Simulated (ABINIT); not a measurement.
MgO (P6_3mc), treated twice.

```
Mg O
1.0
     3.30779    0.00000    0.00000
    -1.65389    2.86463    0.00000
     0.00000    0.00000    4.98288
Mg O
2 2
Cartesian
  0.0000 1.9098 0.0108
  1.6539 0.9549 2.5022
  0.0000 1.9098 2.0053
  1.6539 0.9549 4.4968
```

The cell and positions are those that the Materials Project relaxed with its own functionals (PBE, PBE+U or r2SCAN), kept fixed. This is not the form that MgO usually takes at ambient conditions.

The first (ABINIT, G0W0 on LDA, norm-conserving files, 3×3×2 mesh, 156 bands, screening to 225.9 eV, Godby-Needs plasmon pole) moved the gap on the mesh from 3.38 eV to 5.68 eV.

Question: What gap does the second give (ABINIT, QSGW on LDA, norm-conserving files, 3×3×2 mesh, 156 bands, screening to 225.9 eV, Godby-Needs plasmon pole, carried to self-consistency)?

7.04 eV, that is +1.36 eV from the first. Updating levels and orbitals weakens the screening, and without vertex terms the gap overshoots.

The 3×3×2 mesh is coarse for this cell, which bears on the long-range parts of exchange and screening.

In the updated screening the q = 0 part is built from Kohn-Sham bands under a rigid shift, the other q from the quasiparticle levels.

Wall times in the study that this comes from, which may hold more runs than are used here (ABINIT, LDA, MgO, 4 atoms, cutoff 38 Ha), all on 4 MPI ranks of Arm Neoverse V1, shared host:

| run | k-mesh | bands | screening cutoff | frequencies | runs | wall time |
| --- | --- | --- | --- | --- | --- | --- |
| SCF | 6×6×4 | – | – | – | 1 | 18 s |
| states at fixed density | 3×3×2 | 164 | – | – | 1 | 64 s |
| screening | 3×3×2 | 156 | 8.3 Ha | plasmon pole | 1 | 27 s |
| G0W0 self-energy | 3×3×2 | 156 | 8.3 Ha | plasmon pole | 1 | 19 s |
| QSGW self-energy, one cycle | 3×3×2 | 156 | 8.3 Ha | plasmon pole | 8 | 3.9 to 4.2 min each |
| screening, one cycle | 3×3×2 | 156 | 8.3 Ha | plasmon pole | 14 | 8.7 to 26 s each |

Each time is that of one step. Some steps read the files of earlier runs, which need not all be listed here.

[Paths, hosts, dates, memory and timing lines, banners, echoed tables and standing remarks are left out of the program output.]

[Logs are printed without paths, hosts, clocks, repeated set-up lines and the standing remarks that a program may print on its own settings, such as how far it seeks lower states.]

[Runs of the session that timed out or met a known fault of the program may be left out.]

[Hosts, paths, dates, database ids (printed as entryN), source tags and the programs' standing remarks are cut or masked in the printed files.]

[G0W0 gaps are taken among the corrected bands and points alone; a level outside them can change the order at an edge.]

[Where the unnamed code stands beside ABINIT at settings called matched, ABINIT's density can come from a denser mesh and the files from another edition; pairs whose starting gaps differed by over 0.03 eV were left out, so agreement reads better than it is.]
